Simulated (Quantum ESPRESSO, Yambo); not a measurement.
AlAs (F-43m), treated twice.

The structure is cubic, space group F-43m (No. 216). The conventional cell has a = 5.661 Å, b = 5.661 Å, c = 5.661 Å, α = 90.00°, β = 90.00°, γ = 90.00°. Nearest to Al lie 4 As at 2.45 Å. Nearest to As lie 4 Al at 2.45 Å. Farther neighbours are not listed.

```xyz
2
Lattice="0.0000 2.8304 2.8304 2.8304 0.0000 2.8304 2.8304 2.8304 0.0000" Properties=species:S:1:pos:R:3 pbc="T T T"
Al    0.0000    0.0000    0.0000
As    1.4152    1.4152    1.4152
```

The cell and positions come from the Crystallography Open Database and are kept as given unless a step says otherwise.

The first (Yambo, G0W0 on PBE, norm-conserving files, 4×4×4 mesh, 231 bands, screening to 231.3 eV, Godby-Needs plasmon pole) moved the gap on the mesh from 1.44 eV to 2.05 eV.

What gap does the second give (Yambo, one-shot COHSEX on PBE, norm-conserving files, 4×4×4 mesh, 231 bands, screening to 231.3 eV, static)?

2.85 eV, that is +0.80 eV from the first. The static limit lacks the factor Z and usually overshoots.

In the one-shot COHSEX run levels were corrected at 2 k points alone, so a gap called «on the mesh» is the least over those, and an edge elsewhere would be missed.

The 4×4×4 mesh is coarse for this cell, which bears on the long-range parts of exchange and screening.

Wall times in the study that this comes from, which may hold more runs than are used here (PBE, AlAs, 2 atoms, cutoff 100 Ry), all on 8 MPI ranks of Arm Neoverse V1, shared host:

| program | run | k-mesh | bands | wall time |
| --- | --- | --- | --- | --- |
| Quantum ESPRESSO's pw.x | SCF | 6×6×6 | – | 9.3 s |
| Quantum ESPRESSO's pw.x | states at fixed density | 4×4×4 | 548 | 1.9 min |

Each time is that of one step. Some steps read the files of earlier runs, which need not all be listed here.

[Paths, hosts, dates, memory and timing lines, banners, echoed tables and standing remarks are left out of the program output.]

[Logs are printed without paths, hosts, clocks, repeated set-up lines and the standing remarks that a program may print on its own settings, such as how far it seeks lower states.]

[Runs of the session that timed out or met a known fault of the program may be left out.]

[Hosts, paths, dates, database ids (printed as entryN), source tags and the programs' standing remarks are cut or masked in the printed files.]

[This study's Quantum ESPRESSO runs used version 7.5.]
